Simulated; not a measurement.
# Bands by layer and vacuum level of monolayer C3N4

Wanted: the bands by layer, the work function or ionisation potential, and valence spectra of monolayer C3N4.

Calculated with an electronic-structure code; DFT, r2SCAN, plane-wave PAW, default files, scalar-relativistic.

## Step 1: The starting structure

It takes space group R3m (No. 160, trigonal). Conventional cell: a = 4.784 Å, b = 4.784 Å, c = 10.707 Å, α = 90.00°, β = 90.00°, γ = 120.00°. Nearest to N lie 2 C at 1.33 Å. Nearest to N lie 3 C at 1.46 Å. Nearest to C lie 3 N at 1.33 to 1.46 Å. Farther neighbours and most contacts between anions are not listed.

Structure file:

```xyz
7
Lattice="2.3922 1.3811 3.5689 -2.3922 1.3811 3.5689 0.0000 -2.7623 3.5689" Properties=species:S:1:pos:R:3 pbc="T T T"
N    -1.1712    0.6762    3.5687
N     0.0000    0.0000    7.1264
N     0.0000   -1.3524    3.5687
N     1.1712    0.6762    3.5687
C    -1.1261   -0.6502    3.5670
C     1.1261   -0.6502    3.5670
C     0.0000    1.3003    3.5670
```

## Step 2: The crystal that the slab is cut from

The crystal itself, as given and without relaxation, is the reference for what the surface changes.

Input file input.yaml:

```yaml
crystal:
  lattice:
    - [2.3922169139, 1.3811470792, 3.5688932122]
    - [-2.3922169139, 1.3811470792, 3.5688932122]
    - [0.0, -2.7622941584, 3.5688932122]
  atoms:
    - { symbol: "N", position: [0.170115, 0.659702, 0.170115] }
    - { symbol: "N", position: [0.665605, 0.665605, 0.665605] }
    - { symbol: "N", position: [0.170115, 0.170115, 0.659702] }
    - { symbol: "N", position: [0.659702, 0.170115, 0.170115] }
    - { symbol: C, position: [0.019328, 0.490067, 0.490067] }
    - { symbol: C, position: [0.490067, 0.019328, 0.490067] }
    - { symbol: C, position: [0.490067, 0.490067, 0.019328] }
kpoints:
  mp_grid: { grid: [8, 8, 8] }
scf:
  occupations: { method: fermi_dirac, width: 0.02 }
  n_extra_bands: 12
hamiltonian:
  xc: r2scan
  pseudopotentials: { kind: paw }
output:
  forces: true
  stress: true
  efg: { contact_densities: true }
  dos:
    projected: true
    de: 0.05
    e_range: [-30, 12]
    nscf_kmesh: { grid: [10, 10, 10] }
```

On the command line:

```console
$ dft run input.yaml --threads 2 --pin off --max-ram 4096MiB --backend cpu --events-out ev --progress --plain --runs-dir out
```

Numbers of over 12 decimals in the logs are rounded to 6 here.

The log of the run:

```text
scf.n_extra_bands = 12 over 16 filled bands (N_el = 32.0): the run solves 28 bands
Engine: dft, x86_64-unknown-linux-gnu
Pseudopotentials: kind: paw
Pseudopotential: N, paw, valence charge 5, recommended cutoff 500 eV (meta_gga), N.paw
Pseudopotential: C, paw, valence charge 4, recommended cutoff 500 eV (meta_gga), C.paw
Functional definition: r2SCAN
  parameter k0 = 0.174
  parameter k1 = 0.065
  parameter a1 = 4.9479
  exchange = r2scan_x(k0 = k0, k1 = k1, a1 = a1)
  correlation = r2scan_c
Crystal: 7 atoms, lattice volume = 70.750 Å³
Basis set: ecut = 500 eV, 1783 PW (Γ), exchange–correlation on 144×144×144 points (64 copies of the dense FFT grid, shifted against one another)
Bands: 28, of which v1, the nominal top of the filled ones, is band 16 counted from 1 (15 counted from 0)
Symmetry: 6 space group operations
Space group: R3m (ITA 160), of the structure as read, at distance tolerance 4.1e-5 Å
k-points: 65 of 512 (time reversal used)
Non-local potential: N, projectors of the file, l = 0: 2, l = 1: 2, l = 2: 1
Non-local potential: C, projectors of the file, l = 0: 2, l = 1: 2, l = 2: 1
PAW form: soft (Blöchl's): semilocal exchange-correlation on the pseudo side does not see the compensation charge
PAW frozen core: N, regenerated for the run's functional (the file was generated under x = pbe(κ = 0.804, μ = 0.219515), c = pbe(β = 0.066725))
PAW frozen core: C, regenerated for the run's functional (the file was generated under x = pbe(κ = 0.804, μ = 0.219515), c = pbe(β = 0.066725))
PAW one-centre angular grid: N, 302 points (default); XC on 160 Gauss nodes
PAW one-centre angular grid: C, 302 points (default); XC on 239 of its mesh's 2573 points in the sphere
Initial density: superposition of atomic densities (neutral atoms: chi_scale 0, normalization atom), corrected by the library's trained network
Initial wavefunctions: pseudopotential atomic-orbital guess
Functional: x = r2scan, c = r2scan; τ floored in thin density (d = 2e-4 eV/Å³)
SCF iter   1: F=—  HF=-2291.691834 eV  |F-HF|=—  |Δ(HF+E_count)|=         —  Δρ=2.02e-2  dr2=3.12e-1  dr2_τ=1.21e0  ethr=1.77e-3  ⟨swp⟩=6.4  Hψ=8122  notcnv=0  defer=80
preconditioner: auto → none  [insulator: Δε(μ)=2.100 eV  Ē_g=19.089 eV  σ=0.020 eV  W_gap=1.00  n_scr=14 (ndim 8)  ℏωp=25.0 eV  f_vac=0.150  D(μ)=0.00/eV (n_scr^D=0)  ε∞_Penn≈2.7]
SCF iter   2: F=—  HF=-2291.763248 eV  |F-HF|=—  |Δ(HF+E_count)|=   7.14e-2  Δρ=1.61e-2  dr2=1.21e-1  dr2_τ=2.26e-2  ethr=9.74e-4  ⟨swp⟩=2.3  Hψ=3532  notcnv=0  defer=312
SCF iter   3: F=—  HF=-2291.738070 eV  |F-HF|=—  |Δ(HF+E_count)|=   2.52e-2  Δρ=6.29e-3  dr2=9.21e-3  dr2_τ=1.04e-3  ethr=3.79e-4  ⟨swp⟩=2.0  Hψ=2695  notcnv=0  defer=312
SCF iter   4: F=—  HF=-2291.737297 eV  |F-HF|=—  |Δ(HF+E_count)|=   7.72e-4  Δρ=1.45e-3  dr2=7.41e-4  dr2_τ=1.68e-4  ethr=2.88e-5  ⟨swp⟩=2.1  Hψ=3113  notcnv=0  defer=311
SCF iter   5: F=—  HF=-2291.737261 eV  |F-HF|=—  |Δ(HF+E_count)|=   3.60e-5  Δρ=4.43e-4  dr2=5.12e-5  dr2_τ=8.91e-6  ethr=2.32e-6  ⟨swp⟩=2.4  Hψ=2683  notcnv=0  defer=311
SCF iter   6: F=—  HF=-2291.737271 eV  |F-HF|=—  |Δ(HF+E_count)|=   9.77e-6  Δρ=1.40e-4  dr2=4.38e-6  dr2_τ=1.01e-6  ethr=1.60e-7  ⟨swp⟩=2.7  Hψ=2845  notcnv=0  defer=311
SCF iter   7: F=—  HF=-2291.737273 eV  |F-HF|=—  |Δ(HF+E_count)|=   1.91e-6  Δρ=3.33e-5  dr2=3.03e-7  dr2_τ=2.37e-8  ethr=1.37e-8  ⟨swp⟩=2.8  Hψ=2453  notcnv=0  defer=311
SCF iter   8: F=-2291.737273 eV  HF=-2291.737273 eV  |F-HF|=2.68e-9  |Δ(HF+E_count)|=   9.89e-8  Δρ=3.55e-6  dr2=5.06e-9  dr2_τ=1.06e-9  ethr=3.13e-10  ⟨swp⟩=11.9  Hψ=9536  notcnv=0
SCF 1 converged in 8 iterations: F = -2291.737273 eV  dr2 = 5.06e-9
  greatest PAW one-centre occupation: 0.820 electrons in one spin orbital (limit 2), on the N atom at site 3 (counted from 0), in its partial waves of l = 0
NSCF: frozen V_eff on 116 k-points
SCF converged after 8 iterations
Free energy (F): -2291.737273 eV
Harris-Foulkes:  -2291.737273 eV  (|F-HF|=2.68e-9)
Internal energy: -2291.737273 eV  (E = F + TS)
E sigma→0 (E₀):  -2291.737273 eV
Fermi energy:    5.666250 eV
--- Per-component energies (eV) ---
  E_band       = -171.800269
  E_kinetic    = 795.123944
  E_local      = -1827.734973  (includes V_loc(G=0)·N_el)
  E_nonlocal   = 261.551392
  E_hartree    = 597.629225
  E_xc         = -374.061476
  E_vxc        = -528.258266  (∫ρ·V_xc dr)
  E_paw        = -818.771490  (= ΣΔE_a)
  E_vpaw       = -99.683511  (= ΣTr[D̂ρ^β])
  E_aug_tail   = 0.000084  (compensation charges beyond the density's cutoff)
  E_vtau       = 31.943811  (kinetic-family band-sum trace: ∫τ·v_τ [+ j·A + Jᵃ·Aᵃ] dr)
  E_ewald      = -925.281400
  E_core_change = -0.192580  (= ΣΔE_core)
  E_smearing   = -0.000000  (= −TS)
  E_closure    = -0.000000  (closes the sum)
  Σ components = -2291.737273   (vs F -2291.737273, Δ=0.00e0)
--- Forces (eV/Å), atoms counted from 1 ---
  atom   1  N      0.29960514    -0.17297711    -0.01062518
  atom   2  N      0.00000000     0.00000000     0.01878200
  atom   3  N      0.00000000     0.34595421    -0.01062518
  atom   4  N     -0.29960514    -0.17297711    -0.01062518
  atom   5  C      0.32660790     0.18856716     0.00435526
  atom   6  C     -0.32660790     0.18856716     0.00435526
  atom   7  C      0.00000000    -0.37713431     0.00435526
  max |Σ_I F_I| component: 2.78e-5 eV/Å
--- Stress (GPa, compression-positive) ---
       -6.611362       0.000000      -0.000000
        0.000000      -6.611362       0.000000
       -0.000000      -0.000000      -1.142610
  P = ⅓ Tr σ = -4.7884 GPa (-47.884 kbar)
--- PAW observables at the nuclei: V_zz in 10²¹ V/m², potentials from the cell's mean, atoms counted from 1 ---
  atom   1  N  V_zz =   -11.106486   η = 0.0560   by run symmetry: allowed
            electrostatic potential = -510.518122 V   contact ρ = 1411.073045 e/Å³
  atom   2  N  V_zz =    -8.810486   η = 0.0000   by run symmetry: allowed
            electrostatic potential = -507.653692 V   contact ρ = 1407.684819 e/Å³
  atom   3  N  V_zz =   -11.106486   η = 0.0560   by run symmetry: allowed
            electrostatic potential = -510.518122 V   contact ρ = 1411.073045 e/Å³
  atom   4  N  V_zz =   -11.106486   η = 0.0560   by run symmetry: allowed
            electrostatic potential = -510.518122 V   contact ρ = 1411.073045 e/Å³
  atom   5  C  V_zz =    -2.047918   η = 0.7525   by run symmetry: allowed
            electrostatic potential = -407.767933 V   contact ρ = 864.610668 e/Å³
  atom   6  C  V_zz =    -2.047918   η = 0.7525   by run symmetry: allowed
            electrostatic potential = -407.767933 V   contact ρ = 864.610668 e/Å³
  atom   7  C  V_zz =    -2.047918   η = 0.7525   by run symmetry: allowed
            electrostatic potential = -407.767933 V   contact ρ = 864.610668 e/Å³
--- Band table (eV; the first three rows and the last of 65) ---
  k-point 0: bands = [... 12 lower, 0.9802, 1.9283, 4.7405, 4.7405, 6.5600, 6.5600, 9.0865, 11.3817, ... 8 higher]
  k-point 1: bands = [... 12 lower, 0.9149, 2.1702, 4.4131, 4.6727, 6.7237, 6.8629, 9.2824, 11.5782, ... 8 higher]
  k-point 2: bands = [... 12 lower, 0.7676, 2.3848, 3.5380, 4.5050, 7.1227, 7.6378, 9.8300, 11.7923, ... 8 higher]
  k-point 64: bands = [... 12 lower, 1.3346, 2.2149, 4.7162, 4.7162, 6.9374, 6.9374, 11.1367, 12.0898, ... 8 higher]
```

The job ended after 15 s (2 threads of Intel Xeon 6975P-C (Granite Rapids), shared host; peak memory 0.62 GiB).

This step gave:

```
free energy                                    : -2291.7373 eV
Fermi energy                                   : 5.666 eV
symmetry operations                            : 6
pressure                                       : -4.788 GPa
gap on the k-mesh                              : 1.820 eV
zero of energy                                 : valence-band maximum
share of occupied states in no projected shell : 0.0076 of the occupied states in the window
```

The spectra weight each projected shell by its atomic cross section (Dirac–Hartree–Slater) and angular factor, for unpolarised light with the analyser at 90° from the beam. Broadening, on top of any smearing of the DOS itself: a Gaussian of 0.45 eV and a Lorentzian of 0.1 eV plus 0.05 times the binding energy (full widths), Fermi edge at 300 K. Curves are cut 10 eV under the photon energy, above any shell that the free atom's threshold puts out of reach, or at the lower edge of the window: 25.1 eV at 100 eV, 25.1 eV at 1486.7 eV, 25.1 eV at 2984.3 eV and 25.1 eV at 5414.7 eV. Dipole terms alone, which is rough above 3 keV; no background, satellites or final-state effects.

How the area divides among the shells (%):

```
shell  100 eV  1486.7 eV  2984.3 eV  5414.7 eV
 N 2s    25.5       71.2       75.6       77.8
 N 2p    51.7        7.7        3.9        2.1
 C 2s    10.2       19.8       19.9       19.7
 C 2p    12.6        1.4        0.6        0.4
```

Cross sections used, in Mb an electron:

```
shell  100 eV  1486.7 eV  2984.3 eV  5414.7 eV
 N 2s    0.23     5.8e-4     8.1e-5     1.4e-5
 N 2p    0.17     2.8e-5     1.9e-6     1.8e-7
 C 2s    0.18     3.1e-4     4.2e-5     6.8e-6
 C 2p   0.079     9.8e-6     6.3e-7     5.9e-8
```

At this lattice the functional leaves a pressure of -4.8 GPa, which narrows the bands against the functional's own equilibrium.

## Step 3: Relaxing the atoms

System of this step: C3N4. The cell holds 7 atoms: 4 N and 3 C. Cell: a = 4.784 Å, b = 4.784 Å, c = 15.011 Å, α = 90.0°, β = 90.0°, γ = 120.0°. It derives from C3N4. How the cell was made: sheets cut from a layered crystal; 1 sheet. Vacuum lies along c.

Levels and vacuum steps follow bond lengths, so the atoms are relaxed first. A dispersion term is on.

Input file input.yaml:

```yaml
crystal:
  lattice:
    - [4.784433828, 0.0, 0.0]
    - [-2.392216914, 4.143441238, 0.0]
    - [0.0, 0.0, 15.0111242401]
  atoms:
    - { symbol: "N", position: [0.836804333, 0.163195667, 0.500370533] }
    - { symbol: "N", position: [0.836804333, 0.673608667, 0.500370533] }
    - { symbol: "N", position: [0.326391333, 0.163195667, 0.500370533] }
    - { symbol: C, position: [0.686174, 0.843087, 0.500258791] }
    - { symbol: C, position: [0.156913, 0.843087, 0.500258791] }
    - { symbol: C, position: [0.156913, 0.313826, 0.500258791] }
    - { symbol: "N", position: [0.333333333, 0.666666667, 0.499629467] }
kpoints:
  mp_grid: { grid: [6, 6, 1] }
scf:
  occupations: { method: fermi_dirac, width: 0.02 }
  n_extra_bands: 8
hamiltonian:
  xc: r2scan
  pseudopotentials: { kind: paw }
  dispersion: d3bj
output:
  forces: true
  write_potential: true
  volumetric_format: []
relax:
  f_tol: 0.03
  max_steps: 45
```

The log of the run:

```text
Warning: the engine holds no damping parameters fitted to this dispersion correction and functional, so the run takes those fitted to r2scan beside the three-body term, which d3bj leaves out (hamiltonian.dispersion, under Limitations)
[...]
Crystal: 7 atoms, lattice volume = 297.581 Å³
Basis set: ecut = 500 eV, 7561 PW (Γ), exchange–correlation on 144×144×480 points (64 copies of the dense FFT grid, shifted against one another)
Bands: 24, of which v1, the nominal top of the filled ones, is band 16 counted from 1 (15 counted from 0)
Symmetry: 6 space group operations
[...]
k-points: 7 of 36 (time reversal used)
[...]
SCF iter   1: F=—  HF=-2291.753763 eV  |F-HF|=—  |Δ(HF+E_count)|=         —  Δρ=1.04e-2  dr2=3.50e-1  dr2_τ=1.21e0  ethr=1.77e-3  ⟨swp⟩=7.0  Hψ=880  notcnv=0
[...]
SCF iter   6: F=-2291.800459 eV  HF=-2291.800457 eV  |F-HF|=2.54e-6  |Δ(HF+E_count)|=   3.16e-5  Δρ=4.12e-5  dr2=2.07e-6  dr2_τ=4.97e-7  ethr=7.03e-8  ⟨swp⟩=11.1  Hψ=1373  notcnv=0
SCF 1 converged in 6 iterations: F = -2291.800459 eV  dr2 = 2.07e-6
[...]
relax step   1: F+E_penalty+E_count = -2291.80045910 eV  Δ(F+E_penalty+E_count) = +0.000e0 eV  max|allowed force component| = 3.786e-1 eV/Å  Δτ_max = 0.0000 Å  (6 SCF iters, dr2 threshold 2.25e-5 eV, accepted)
[...]
iter 1 solved again at ethr=3.91e-6 eV; its pass at ethr=3.10e-3 eV (dr2=1.25e-3 eV) is discarded
[...]
SCF iter   4: F=-2291.806037 eV  HF=-2291.806037 eV  |F-HF|=4.62e-7  |Δ(HF+E_count)|=   1.87e-6  Δρ=4.80e-5  dr2=2.60e-6  dr2_τ=3.47e-7  ethr=2.80e-8  ⟨swp⟩=9.4  Hψ=1322  notcnv=0
SCF 2 converged in 4 iterations: F = -2291.806037 eV  dr2 = 2.60e-6
[...]
relax step   2: F+E_penalty+E_count = -2291.80603713 eV  Δ(F+E_penalty+E_count) = -5.578e-3 eV  max|allowed force component| = 1.491e-1 eV/Å  Δτ_max = 0.0076 Å  (4 SCF iters, dr2 threshold 8.96e-6 eV, accepted)
SCF iter   1: F=—  HF=-2291.806775 eV  |F-HF|=—  |Δ(HF+E_count)|=         —  Δρ=5.30e-4  dr2=4.31e-4  dr2_τ=8.30e-4  ethr=8.58e-6  ⟨swp⟩=2.1  Hψ=429  notcnv=0  defer=20
[...]
SCF iter   4: F=-2291.806965 eV  HF=-2291.806965 eV  |F-HF|=1.21e-7  |Δ(HF+E_count)|=   2.06e-7  Δρ=2.42e-5  dr2=7.81e-7  dr2_τ=1.49e-7  ethr=4.34e-9  ⟨swp⟩=9.0  Hψ=1238  notcnv=0
SCF 3 converged in 4 iterations: F = -2291.806965 eV  dr2 = 7.81e-7
[...]
relax step   3: F+E_penalty+E_count = -2291.80696487 eV  Δ(F+E_penalty+E_count) = -9.277e-4 eV  max|allowed force component| = 1.960e-3 eV/Å  Δτ_max = 0.0024 Å  (4 SCF iters, dr2 threshold 1.39e-6 eV, accepted)
[...]
SCF iter   3: F=-2291.806965 eV  HF=-2291.806965 eV  |F-HF|=1.46e-8  |Δ(HF+E_count)|=   9.51e-8  Δρ=6.18e-6  dr2=4.70e-8  dr2_τ=7.34e-9  ethr=3.13e-10  ⟨swp⟩=9.1  Hψ=1007  notcnv=0
SCF 4 converged in 3 iterations: F = -2291.806965 eV  dr2 = 4.70e-8
[...]
relax step   4: F+E_penalty+E_count = -2291.80696508 eV  Δ(F+E_penalty+E_count) = -2.158e-7 eV  max|allowed force component| = 2.458e-3 eV/Å  Δτ_max = 0.0000 Å  (3 SCF iters, accepted)
NSCF: frozen V_eff on 7 k-points
the band table was solved once a step of the walk had ended and its energy, with any forces and stress, was formed, with the checks that follow a solve (1493 applications of the Hamiltonian). They found nothing against the state; the energy, forces and stress were not computed again (output.eigenvalues in the input reference)
[...]
SCF iter   2: F=-2291.806965 eV  HF=-2291.806965 eV  |F-HF|=7.02e-9  |Δ(HF+E_count)|=   1.84e-8  Δρ=3.46e-6  dr2=1.36e-8  dr2_τ=2.29e-9  ethr=1.47e-10  ⟨swp⟩=8.7  Hψ=953  notcnv=0
SCF 5 converged in 2 iterations: F = -2291.806965 eV  dr2 = 1.36e-8
[...]
WARN: The output density's exchange-correlation potential varies sharply where the density is thin. Do not read a vacuum level from v_tot or v_xc, or from such a field of the output density. On a cell that repeats whose density bears no net charge and no dipole along the vacuum's axis use v_es (v_loc + v_h of the components); under efield.dipole_correction with no amplitude use v_es + v_field, which holds any externa [...]
SCF converged after 2 iterations
Free energy (F): -2291.806965 eV
[...]
Internal energy: -2291.806965 eV  (E = F + TS)
E sigma→0 (E₀):  -2291.806965 eV
Fermi energy:    -1.527792 eV
[...]
--- Forces (eV/Å), atoms counted from 1 ---
  atom   1  N      0.00232953    -0.00134495    -0.00007284
  atom   2  N      0.00000000     0.00268991    -0.00007284
  atom   3  N     -0.00232953    -0.00134495    -0.00007284
  atom   4  C      0.00189417     0.00109360     0.00022357
  atom   5  C     -0.00189417     0.00109360     0.00022357
  atom   6  C      0.00000000    -0.00218720     0.00022357
  atom   7  N      0.00000000     0.00000000    -0.00043984
  max |Σ_I F_I| component: 1.23e-5 eV/Å
--- Band table (eV; the first three rows and the last of 7) ---
  k-point 0: bands = [... 12 lower, -6.1673, -5.2004, -2.5816, -2.5816, -0.4742, -0.4742, 1.7002, 2.5170, ... 4 higher]
  k-point 1: bands = [... 12 lower, -6.2293, -4.8965, -3.1377, -2.6913, -0.2815, 0.0424, 1.9464, 2.7609, ... 4 higher]
  k-point 2: bands = [... 12 lower, -6.3458, -4.7197, -4.5110, -2.9177, 0.1158, 1.1476, 2.6581, 3.4863, ... 4 higher]
  k-point 6: bands = [... 12 lower, -6.1986, -6.0249, -4.1813, -3.6783, -0.0606, 2.5777, 4.3082, 4.4821, ... 4 higher]
--- Relaxed structure (4 steps of the walk, 4 accepted, 0 SCFs on fresh bases) ---
  F+E_penalty+E_count = -2291.80696508 eV   max|allowed force component| = 2.458e-3 eV/Å
  atoms:
    - { symbol: N, position: [0.837552, 0.162448, 0.500217] }
    - { symbol: N, position: [0.837552, 0.675104, 0.500217] }
    - { symbol: N, position: [0.324896, 0.162448, 0.500217] }
    - { symbol: C, position: [0.687316, 0.843658, 0.500216] }
    - { symbol: C, position: [0.156342, 0.843658, 0.500216] }
    - { symbol: C, position: [0.156342, 0.312684, 0.500216] }
    - { symbol: N, position: [0.333333, 0.666667, 0.500219] }
```

It took 15 s on 2 threads; peak memory 1.1 GiB.

Relaxation path:

```
step  energy less that of the first step (eV)  largest force component (eV/Å)
   1                                   0.0000                          0.3786
   2                                  -0.0056                          0.1491
   3                                  -0.0065                          0.0020
   4                                  -0.0065                          0.0025
```

Forces are held to the 6 operations that the run works with; a distortion that breaks them can't arise in this run.

This step gave:

```
free energy                                                         : -2291.8070 eV
Fermi energy                                                        : -1.528 eV
gap on the k-mesh                                                   : 2.107 eV
ionisation potential, upper face                                    : 4.859 eV
upper vacuum level less the lowest empty level (Kohn–Sham affinity) : 2.751 eV
ionisation potential, lower face                                    : 4.859 eV
```

The relaxation ends 0.9 meV an atom lower, with a largest force component of 0.0025 eV/Å.

[end of part 1 of 3]

[Logs are printed without paths, hosts, clocks, repeated set-up lines and the standing remarks that a program may print on its own settings, such as how far it seeks lower states.]

[Hosts, paths, dates, database ids (printed as entryN), source tags and the programs' standing remarks are cut or masked in the printed files.]

[Maps of the electrostatic potential energy from the program leave out the sawtooth potential of an applied field or a dipole correction, so their vacuum need not be flat; work functions include it.]
